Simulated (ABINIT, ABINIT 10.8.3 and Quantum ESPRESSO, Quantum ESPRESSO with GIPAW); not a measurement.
**What the valence ZORA terms do to the shieldings of AgI in space group Fm-3m**

Wanted: shieldings of AgI in space group Fm-3m from two unrelated programs, to see how far they agree and what the ZORA terms of the valence add.

Program: ABINIT 10.8.3 and Quantum ESPRESSO with GIPAW. Level of theory: DFT, plane-wave PAW; levels as the steps name them. Results are calculated unless marked as measured.

## Step 1: Starting point

Symmetry: Fm-3m, No. 225, cubic system. Conventional cell: a = 6.067 Å, b = 6.067 Å, c = 6.067 Å, α = 90.00°, β = 90.00°, γ = 90.00°. Nearest to I lie 6 Ag at 3.03 Å. Ag has 6 I at 3.03 Å nearest. Farther neighbours and most contacts between anions are not listed.

## Step 2: GIPAW: ground state

The first road is linear response to a uniform field, which keeps the symmetry and yields every site at once.

A patched development version of Quantum ESPRESSO; PAW files made with ld1.x from the pslibrary 1.0.0 recipes.

File run_scf.py:

```python
from ase import Atoms
from ase.calculators.espresso import Espresso, EspressoProfile

atoms = Atoms(
    ['I', 'Ag'],
    cell=[
        [0.00000000, 3.03350000, 3.03350000],
        [3.03350000, 0.00000000, 3.03350000],
        [3.03350000, 3.03350000, 0.00000000],
    ],
    scaled_positions=[
        [0.50000000, 0.50000000, 0.50000000],
        [0.00000000, 0.00000000, 0.00000000],
    ],
    pbc=True,
)
atoms.calc = Espresso(
    profile=EspressoProfile(command='mpirun -np 8 pw.x -nk 8', pseudo_dir='./'),
    pseudopotentials={
        'I': 'I.pbe-n-kjpaw_psl.1.0.0-gipaw.UPF',
        'Ag': 'Ag.pbe-spn-kjpaw_psl.1.0.0-gipaw.UPF',
    },
    input_data={
        'control': {'calculation': 'scf', 'prefix': 'x', 'outdir': './tmp/'},
        'system': {'ecutwfc': 70, 'ecutrho': 420, 'nbnd': 15},
        'electrons': {'conv_thr': 1.0e-10, 'mixing_beta': 0.7, 'electron_maxstep': 100},
    },
    kpts=(6, 6, 6),
    koffset=(0, 0, 0),
)
print('energy', atoms.get_potential_energy(), 'eV')
```

ASE writes espresso.pwi from it and starts pw.x; the output below is espresso.pwo.

File espresso.pwi:

```
&CONTROL
   calculation      = 'scf'
   outdir           = './tmp/'
   prefix           = 'x'
   pseudo_dir       = './'
/
&SYSTEM
   nbnd             = 15
   ecutwfc          = 70
   ecutrho          = 420
   ntyp             = 2
   nat              = 2
   ibrav            = 0
/
&ELECTRONS
   electron_maxstep = 100
   conv_thr         = 1e-10
   mixing_beta      = 0.7
/
&IONS
/
&CELL
/
&FCP
/
&RISM
/
ATOMIC_SPECIES
I 126.90447 I.pbe-n-kjpaw_psl.1.0.0-gipaw.UPF
Ag 107.8682 Ag.pbe-spn-kjpaw_psl.1.0.0-gipaw.UPF

K_POINTS automatic
6 6 6  0 0 0

CELL_PARAMETERS angstrom
0.00000000000000 3.03350000000000 3.03350000000000
3.03350000000000 0.00000000000000 3.03350000000000
3.03350000000000 3.03350000000000 0.00000000000000

ATOMIC_POSITIONS angstrom
I 3.0335000000 3.0335000000 3.0335000000  
Ag 0.0000000000 0.0000000000 0.0000000000
```

Run with:

```console
python run_scf.py
```

Numbers of over 12 decimals in the logs are rounded to 6 here.

The log of the run:

```text
Warning: card &CELL ignored
Warning: card &FCP ignored
Warning: card &RISM ignored
[...]
as large as its charge; the limit is 4.5
     Functions over the limit replaced by smooth ones with the moment of the charge, as mend_augmentation asks: 1
     This moves results (see INPUT_PW). Waves and levels in the save fit builds from 8.0dev_s219 on
     using ibrav=0 with symmetry is DISCOURAGED, use correct ibrav instead

     bravais-lattice index     =            0
     lattice parameter (alat)  =       8.1070  a.u.
     unit-cell volume          =     376.7546 (a.u.)^3
     number of atoms/cell      =            2
     number of atomic types    =            2
     number of electrons       =        26.00
     number of Kohn-Sham states=           15
     kinetic-energy cutoff     =      70.0000  Ry
     charge density cutoff     =     420.0000  Ry
     scf convergence threshold =      1.0E-10
     mixing beta               =       0.7000
     number of iterations used =            8  plain     mixing
     Exchange-correlation= SLA-PW-PBX-PBC
                           (   1   4   3   4   0   0   0)
[...]
I                 7.00   126.90447     I ( 1.00)
     Ag               19.00   107.86820     Ag( 1.00)

     48 Sym. Ops., with inversion, found
[...]
number of k points=    16
[...]
Dense  grid:    54769 G-vectors     FFT dimensions: (  54,  54,  54)

     Smooth grid:    29939 G-vectors     FFT dimensions: (  45,  45,  45)

     Check: negative core charge=   -0.000015

     Initial potential from superposition of free atoms

     starting charge      25.9996, renormalised to      26.0000
     Starting wfcs are   14 atomic +    1 random wfcs

     Self-consistent Calculation

     iteration #  1     ecut=    70.00 Ry     beta= 0.70
     Davidson diagonalization with overlap
     ethr =  1.00E-02,  avg # of iterations =  4.0

     Threshold (ethr) on eigenvalues was too large:
     Diagonalizing with lowered threshold

     Davidson diagonalization with overlap
     ethr =  5.86E-04,  avg # of iterations =  1.4

     total energy              =    -936.24541373 Ry
     estimated scf accuracy    <       0.14995445 Ry

     iteration #  2     ecut=    70.00 Ry     beta= 0.70
     Davidson diagonalization with overlap
     ethr =  5.77E-04,  avg # of iterations =  2.3

     total energy              =    -936.27934825 Ry
     estimated scf accuracy    <       0.18860941 Ry

     iteration #  3     ecut=    70.00 Ry     beta= 0.70
[...]
total energy              =    -936.32143474 Ry
     estimated scf accuracy    <       0.00079082 Ry

[...]
total energy              =    -936.32177671 Ry
[...]
iteration #  9     ecut=    70.00 Ry     beta= 0.70
     Davidson diagonalization with overlap
     ethr =  3.50E-11,  avg # of iterations =  3.1

     total energy              =    -936.32177671 Ry
     estimated scf accuracy    <          7.5E-10 Ry

     iteration # 10     ecut=    70.00 Ry     beta= 0.70
     Davidson diagonalization with overlap
     ethr =  2.87E-12,  avg # of iterations =  2.0

     The highest empty levels of an scf can be off by 1 eV or more

     End of self-consistent calculation
     [one-electron energies left out]

     highest occupied, lowest unoccupied level (ev):     8.2463    8.8428

!    total energy              =    -936.32177671 Ry
     total all-electron energy =    -24865.191321 Ry
     estimated scf accuracy    <          9.4E-11 Ry

     The total energy is the sum of the following terms:
     one-electron contribution =    -198.44534068 Ry
     hartree contribution      =     109.47357034 Ry
     xc contribution           =     -64.62449981 Ry
     ewald contribution        =    -189.24277176 Ry
     one-center paw contrib.   =    -593.48273480 Ry

     convergence has been achieved in  10 iterations
[...]
JOB DONE.
```

The job ended after 12 s (8 MPI ranks of Arm Neoverse N1, shared host; peak memory 0.79 GiB; 88 s of CPU time).

## Step 3: GIPAW: response

File nmr.in:

```
&inputgipaw
  job = 'nmr'
  prefix = 'x'
  tmp_dir = './tmp/'
  restart_mode = 'from_scratch'
  verbosity = 'low'
  q_gipaw = 0.01
  spline_ps = .true.
  conv_threshold = 1.0d-11
  use_nmr_macroscopic_shape = .false.
  pawproj(1) = .true.
  pawproj(2) = .true.
/
```

Run with:

```console
mpirun -np 8 gipaw.x -in nmr.in > nmr.out
```

The log of the run:

```text
[banner, memory and clock lines left out]
[a note of our patched build left out]

     Parallelizing q-star over 1 images

     IMPORTANT: XC functional enforced from input :
     Exchange-correlation= PBE
                           (   1   4   3   4   0   0   0)
     Any further DFT definition will be discarded
     Please, verify this is what you really want

     In I.pbe-n-kjpaw_psl.1.0.0-gipaw.UPF the largest augmentation function (projectors 1 and 4, L = 1) is 6.9 times
     as large as its charge; the limit is 4.5
     Functions over the limit replaced by smooth ones with the moment of the charge, as in the saved run: 1

     Check: negative core charge=   -0.000015
[...]
alpha_pv=    181.3576 eV

     spline_ps is .false., expect some extrapolation errors

     q-space interpolation up to    84.00 Rydberg

     GIPAW job: nmr
     NMR macroscopic correction: no
[...]
Computing the magnetic susceptibility     isolve=0    ethr=  0.1000E-10
     Starting from scratch
     k-point #    1 of    16      pool #  1    cpu time:       1.0
[...]
ATTENTION: ik=   4  ibnd= 15  eigenvalues differ too much!
        14.3707     13.5431
     ATTENTION: ik=   4  ibnd= 15  eigenvalues differ too much!
        14.3707     13.5295
     ATTENTION: ik=   4  ibnd= 15  eigenvalues differ too much!
        14.3707     13.5295
     ATTENTION: ik=   4  ibnd= 15  eigenvalues differ too much!
        14.3707     13.5295
     ATTENTION: ik=   4  ibnd= 15  eigenvalues differ too much!
        14.3707     13.5295
     ATTENTION: ik=   4  ibnd= 15  eigenvalues differ too much!
        14.3707     13.5295
     ATTENTION: ik=   4  ibnd= 15  eigenvalues differ too much!
        14.3707     13.5295
[...]
End of magnetic susceptibility calculation

     f-sum rule (1st term):
           -25.4826          0.0000         -0.0000
             0.0000        -25.4826          0.0000
             0.0000         -0.0000        -25.4826

     f-sum rule (2nd term):
            -2.1733         -0.0000         -0.0000
            -0.0000         -2.1733         -0.0000
            -0.0000         -0.0000         -2.1733

     f-sum rule (should be   -27.5570):
           -27.6559          0.0000         -0.0000
             0.0000        -27.6559          0.0000
             0.0000         -0.0000        -27.6559

[... susceptibilities left out ...]
     Contributions to the NMR chemical shifts: -------------------------------

     Macroscopic shape contribution in ppm:                    0.00
             0.0000          0.0000          0.0000
             0.0000          0.0000          0.0000
             0.0000          0.0000          0.0000

     Core contribution in ppm:

     Atom  1  I   pos: (  0.707107  0.707107  0.707107)  core sigma:        5697.05
     Atom  2  Ag  pos: (  0.000000  0.000000  0.000000)  core sigma:        4475.74

     Bare contribution in ppm:

     Atom  1  I   pos: (  0.707107  0.707107  0.707107)  bare sigma:          30.85
[...]
Atom  2  Ag  pos: (  0.000000  0.000000  0.000000)  bare sigma:         276.80
[...]
Diamagnetic contribution in ppm:

     Atom  1  I   pos: (  0.707107  0.707107  0.707107)  dia sigma:          -1.83
[...]
Atom  2  Ag  pos: (  0.000000  0.000000  0.000000)  dia sigma:          -8.82
[...]
Paramagnetic contribution in ppm:

     Atom  1  I   pos: (  0.707107  0.707107  0.707107)  para sigma:       -3023.04
[...]
Atom  2  Ag  pos: (  0.000000  0.000000  0.000000)  para sigma:       -1734.30
[...]
Paramagnetic US occ-occ contribution in ppm:

     Atom  1  I   pos: (  0.707107  0.707107  0.707107)  para_oo sigma:          -5.41
[...]
Atom  2  Ag  pos: (  0.000000  0.000000  0.000000)  para_oo sigma:           1.87
[...]
Paramagnetic US L_R Q_R contribution in ppm:

     Atom  1  I   pos: (  0.707107  0.707107  0.707107)  para_lq sigma:         878.93
[...]
Atom  2  Ag  pos: (  0.000000  0.000000  0.000000)  para_lq sigma:         102.03
[...]
Total NMR chemical shifts in ppm: ---------------------------------------
     (adopting the Simpson convention for anisotropy and asymmetry)-----------

     Atom  1  I   pos: (  0.707107  0.707107  0.707107)  Total sigma:        3576.56
[...]
I       1    anisotropy:      0.00    eta:    0.0000
[...]
Atom  2  Ag  pos: (  0.000000  0.000000  0.000000)  Total sigma:        3113.33
[...]
Ag      2    anisotropy:      0.00    eta:    0.0000
[...]
```

Wall time 2 min (8 MPI ranks); peak memory 0.61 GiB; 16 min of CPU time.

(Continued in part 2 of 2.)

[Banner, clock, file and dataset-listing lines were taken out of the logs.]

[Logs are printed without paths, hosts, clocks, repeated set-up lines and the standing remarks that a program may print on its own settings, such as how far it seeks lower states.]

[Hosts, paths, dates, database ids (printed as entryN), source tags and the programs' standing remarks are cut or masked in the printed files.]

[This study's Quantum ESPRESSO runs used a patched development version (8.0dev).]
